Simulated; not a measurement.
# Tetragonal WSi₂ as a c-axis film and under pressure: Young's modulus along c and bulk modulus from strain series

A tetragonal WSi₂ film with c along its normal is stretched or squeezed in its plane by the substrate, while its surface stays free. Its stress and the shift of its c lattice constant depend on only a few elastic constants. Two computed strain series suffice to find them, and elasticity then dictates Young's modulus along c and the shrinkage under pressure.

## Three constants

Let the in-plane strain $\varepsilon_\parallel$ be equal in all directions and let $\varepsilon_\perp$ be the strain along c. A rotation about the fourfold axis leaves this deformation unchanged, so the stress must share the symmetry: $\sigma_{11}=\sigma_{22}$, with no shear. The same holds for a three- or sixfold axis. Hooke's law for small strains reduces to

$$\sigma_{11}=(C_{11}+C_{12})\,\varepsilon_\parallel+C_{13}\,\varepsilon_\perp,\qquad \sigma_{33}=2C_{31}\,\varepsilon_\parallel+C_{33}\,\varepsilon_\perp .$$

$C_{13}$ and $C_{31}$ are kept apart for the moment. Only the sum $C_{11}+C_{12}$ appears, so these deformations cannot separate its two parts. Nor does the in-plane orientation of grains matter in a film whose grains all have c along the normal.

**Free surface.** Setting $\sigma_{33}=0$ gives $\varepsilon_\perp=-D_{001}\varepsilon_\parallel$ and $\sigma_{11}=M_{001}\varepsilon_\parallel$, with

$$D_{001}=\frac{2C_{31}}{C_{33}},\qquad M_{001}=C_{11}+C_{12}-C_{13}D_{001}.$$

**Free sides.** Setting $\sigma_{11}=\sigma_{22}=0$ gives $\varepsilon_\parallel=-\nu_c\varepsilon_\perp$ and $\sigma_{33}=E_c\varepsilon_\perp$, with

$$\nu_c=\frac{C_{13}}{C_{11}+C_{12}},\qquad E_c=C_{33}-2C_{31}\nu_c .$$

Both moduli contain the same factor:

$$M_{001}=(C_{11}+C_{12})(1-D_{001}\nu_c),\qquad E_c=C_{33}(1-D_{001}\nu_c).$$

Dividing them, and using $C_{33}=2C_{31}/D_{001}$ and $C_{11}+C_{12}=C_{13}/\nu_c$, gives

$$\frac{E_cD_{001}}{2\nu_cM_{001}}=\frac{C_{31}}{C_{13}} .$$

If the stresses derive from an elastic energy density $u$, both coefficients are the same mixed second derivative of $u$. Hence $C_{31}=C_{13}$ and $E_cD_{001}=2\nu_cM_{001}$. Three of the slopes therefore predict the fourth.

## Slopes of the two series

The film to be considered is under in-plane compression:

| quantity | symbol | value | unit | origin |
| --- | --- | --- | --- | --- |
| in-plane strain of a film, tension positive | $\varepsilon_\parallel$ | −0.6 | % | chosen condition |

The biaxial series supplies $D_{001}$ and $M_{001}$:

Series under biaxial strain in the (001) plane: imposed strain ε, free strain ε′ (along the normal) and mean in-plane stress σ (tension positive), both from their values at ε = 0 (computed: unnamed code, plane waves and PAW, PBEsol, atoms relaxed at each strain):

| ε (%) | ε′ (%) | σ (GPa) | ε² | ε·ε′ | ε·σ |
| --- | --- | --- | --- | --- | --- |
| −1.0 | 0.374 | −5.545 | 1.00 | −0.374 | 5.545 |
| 1.0 | −0.337 | 5.133 | 1.00 | −0.337 | 5.133 |
| sum |  |  | 2.00 | −0.711 | 10.678 |

Minimising $\sum(\varepsilon'+D\varepsilon)^2$ and $\sum(\sigma-M\varepsilon)^2$ gives the slopes of lines through the origin. With strains of equal size and opposite sign, any quadratic part of the response drops out.

$$D_{001}=-\frac{\sum\varepsilon\varepsilon'}{\sum\varepsilon^2}=-\frac{-0.711}{2.00}=0.3555$$

Strains in the table are in per cent, hence a factor 100 in the modulus:

$$M_{001}=100\times\frac{10.678\ \text{GPa}}{2.00}=533.9\ \text{GPa}$$

From the uniaxial series only the free strain is used:

Series under uniaxial stress along [001]: imposed strain ε, free strain ε′ (across the axis) and axial stress σ (tension positive), both from their values at ε = 0 (computed: unnamed code, plane waves and PAW, PBEsol, atoms relaxed at each strain):

| ε (%) | ε′ (%) | σ (GPa) | ε² | ε·ε′ | ε·σ |
| --- | --- | --- | --- | --- | --- |
| −1.0 | 0.177 | −5.513 | 1.00 | −0.177 | 5.513 |
| 1.0 | −0.174 | 5.046 | 1.00 | −0.174 | 5.046 |
| sum |  |  | 2.00 | −0.351 | 10.559 |

$$\nu_c=-\frac{-0.351}{2.00}=0.1755$$

The stress column of this table contains a direct value of $E_c$. It is left for the test and enters neither the working nor the error bar.

## Elastic constants and Young's modulus

$$C_{11}+C_{12}=\frac{M_{001}}{1-D_{001}\nu_c}=\frac{533.9\ \text{GPa}}{1-0.3555\times0.1755}=569.4\ \text{GPa}$$

$$C_{13}=\nu_c(C_{11}+C_{12})=0.1755\times569.4\ \text{GPa}=99.93\ \text{GPa}$$

Reciprocity enters the numbers in the next step, where $C_{13}$ stands in for $C_{31}$:

$$C_{33}=\frac{2C_{13}}{D_{001}}=\frac{2\times99.93\ \text{GPa}}{0.3555}=562.2\ \text{GPa}$$

$$E_c=C_{33}-2\nu_cC_{13}=(562.2-2\times0.1755\times99.93)\ \text{GPa}=527.1\ \text{GPa}$$

## Shrinkage under pressure

With $\sigma_{11}=\sigma_{22}=\sigma_{33}=-P$, the two equations of Hooke's law are solved by

$$\varepsilon_\parallel=-P\,\frac{C_{33}-C_{13}}{\Delta},\qquad \varepsilon_\perp=-P\,\frac{C_{11}+C_{12}-2C_{13}}{\Delta},$$

where

$$\Delta=C_{33}(C_{11}+C_{12})-2C_{13}^2=(562.2\times569.4-2\times99.93^2)\ \text{GPa}^2=3.001\times10^{5}\ \text{GPa}^2 .$$

The linear compressibilities are $\beta_a=-\varepsilon_\parallel/P$ and $\beta_c=-\varepsilon_\perp/P$. With $1\ \text{GPa}^{-1}=1000\ \text{TPa}^{-1}$,

$$\beta_a=\frac{1000\times(562.2-99.93)}{3.001\times10^{5}}\ \text{TPa}^{-1}=1.54\ \text{TPa}^{-1}$$

$$\beta_c=\frac{1000\times(569.4-2\times99.93)}{3.001\times10^{5}}\ \text{TPa}^{-1}=1.23\ \text{TPa}^{-1}$$

The crystal shrinks more along a than along c, so $c/a$ rises with pressure. The relative volume change is the sum of the three axial strains, so $1/B=2\beta_a+\beta_c$ and

$$B=\frac{1000}{2\times1.54+1.23}\ \text{GPa}=232\ \text{GPa}.$$

A separate series under hydrostatic stress is reserved for testing this value and is not used in obtaining it:

Rows under hydrostatic stress (computed: unnamed code, plane waves and PAW, PBEsol, shape and atoms relaxed):

| P (GPa) | ln(V/V₀) |
| --- | --- |
| 4.896 | −0.02020 |
| 0.000 | 0.00000 |
| −4.398 | 0.01980 |

## The compressed film

For $\varepsilon_\parallel=-0.6\ \%$,

$$\sigma=M_{001}\varepsilon_\parallel=533.9\ \text{GPa}\times\frac{-0.6000}{100}=-3.20\ \text{GPa}$$

$$\frac{\Delta c}{c}=-D_{001}\varepsilon_\parallel=-0.3555\times(-0.6000\ \%)=0.213\ \%$$

A symmetric diffraction scan would see this increase of c relative to the unstrained crystal. The linear law slightly understates both effects, because the biaxial series responds more strongly in compression than in tension. Scaling that asymmetry with the square of the strain makes the stress about 2 % larger in size and the expansion about 3 % larger.

These numbers belong to the tetragonal crystal. Amorphous or hexagonal WSi₂ films need constants of their own.

## Committed values

- Young's modulus along c: $E_c=527\pm10$ GPa
- Bulk modulus: $B=232\pm5$ GPa

The bars apply to direct calculations at the same PBEsol level. The weakest input is $\nu_c$, since its free strains are small. A leftover sideways stress of 0.01 GPa, an assumed size, would shift one of them by about 1 %. $E_c=2\nu_cM_{001}/D_{001}$ passes on a relative error in any of the three slopes in full. Allowing about 1 % for $\nu_c$ and somewhat less for each of the others gives the 2 % bar. $B$ depends less on $\nu_c$, but its bar also covers the rounding of the compressibilities and the curvature of the response over the pressure range.

Whether the two series obey the reciprocal relation is decided by the uniaxial stress slope: a value within 10 GPa of the prediction would confirm $C_{31}=C_{13}$ to about 2 %. That would test the consistency of the stresses and relaxations, not the accuracy of PBEsol. Against a measured crystal, bars of about 5 % would be more honest, with thermal softening tending to put the measured moduli lower.

## Both bars held with room to spare

| quantity | model | reference value | unit | model less reference |
| --- | --- | --- | --- | --- |
| Young's modulus along c | 527.1 | 528.0 (a) | GPa | −0.90 (−0.2 %) |
| bulk modulus | 232 | 231 (b) | GPa | +1.0 (+0.4 %) |

(a) Full calculation: unnamed code, plane waves and PAW, PBEsol, atoms relaxed at each strain, slope through the origin as in the table.

(b) Full calculation: unnamed code, plane waves and PAW, PBEsol, shape and atoms relaxed under hydrostatic stress, slope at zero pressure of a parabola through the three rows.

The direct Young's modulus is the stress slope of the uniaxial table, $100\times10.559/2.00=528.0$ GPa. It lies 0.9 GPa above the prediction, so the two series obey the reciprocal relation to 0.2 %. The direct bulk modulus comes from a parabola through the three rows of $\ln(V/V_0)$ against $P$, whose slope at $P=0$ is $-1/B$. The difference of 1 GPa is no larger than rounding can produce, and neither result leaves a miss to explain.

The error bars were cautious. The 1 % allowed for $\nu_c$ rested on an assumed leftover stress of 0.01 GPa; in the biaxial runs at these strains, the stress left on the free surface was only about a tenth of that. The bar on $B$ also covered curvature that both routes largely remove, one by its symmetric strains and the other by its parabola.

## What the agreement leaves open

The Young's modulus test checks the ratio $\nu_c/D_{001}$, and with it $C_{33}$. If both slopes were wrong by the same percentage, it would notice nothing, while $C_{13}$ would carry that error in full. The bulk modulus helps only a little. Since $\Delta=C_{33}M_{001}$, the compressibilities add up to

$$\frac1B=\frac{1}{M_{001}}\left(2+\frac{D_{001}}{2\nu_c}-2D_{001}\right).$$

A shared error of 1 % in $\nu_c$ and $D_{001}$ enters only through the last term and moves $B$ by about 0.3 %. $C_{13}$ is therefore less firmly tested than the two close results suggest.

The constants are also slopes at zero strain. At 1 % strain along c, the ratio of stress to strain already departs from $E_c$ by about 4 %, upward in compression and downward in tension. For strains of several per cent, the linear law needs at least its next term.

Starting structures of one or more of the runs came from the Crystallography Open Database.

Wall times in the study that this comes from, which may hold more runs than are used here (PBEsol, Si2W, 3 atoms, cutoff 420 eV), on shared hosts:

| run | k-mesh | hardware | runs | wall time |
| --- | --- | --- | --- | --- |
| cell relaxation | 18×18×18 | 4 threads of Arm Neoverse V1 | 1 | 23 s |
| cell relaxation | 20×20×20 | 4 threads of Arm Neoverse V1 | 17 | 25 to 40 s each |
| DFPT phonons | 20×20×20 | 4 threads of Arm Neoverse V1 | 17 | 91 s to 1.8 min each |
| cell relaxation | 18×18×18 | 4 threads of AMD EPYC 9B14 (Zen 4) | 1 | 13 s |
| cell relaxation | 20×20×20 | 4 threads of AMD EPYC 9B14 (Zen 4) | 10 | 13 to 18 s each |
| DFPT phonons | 20×20×20 | 4 threads of AMD EPYC 9B14 (Zen 4) | 10 | 54 to 56 s each |
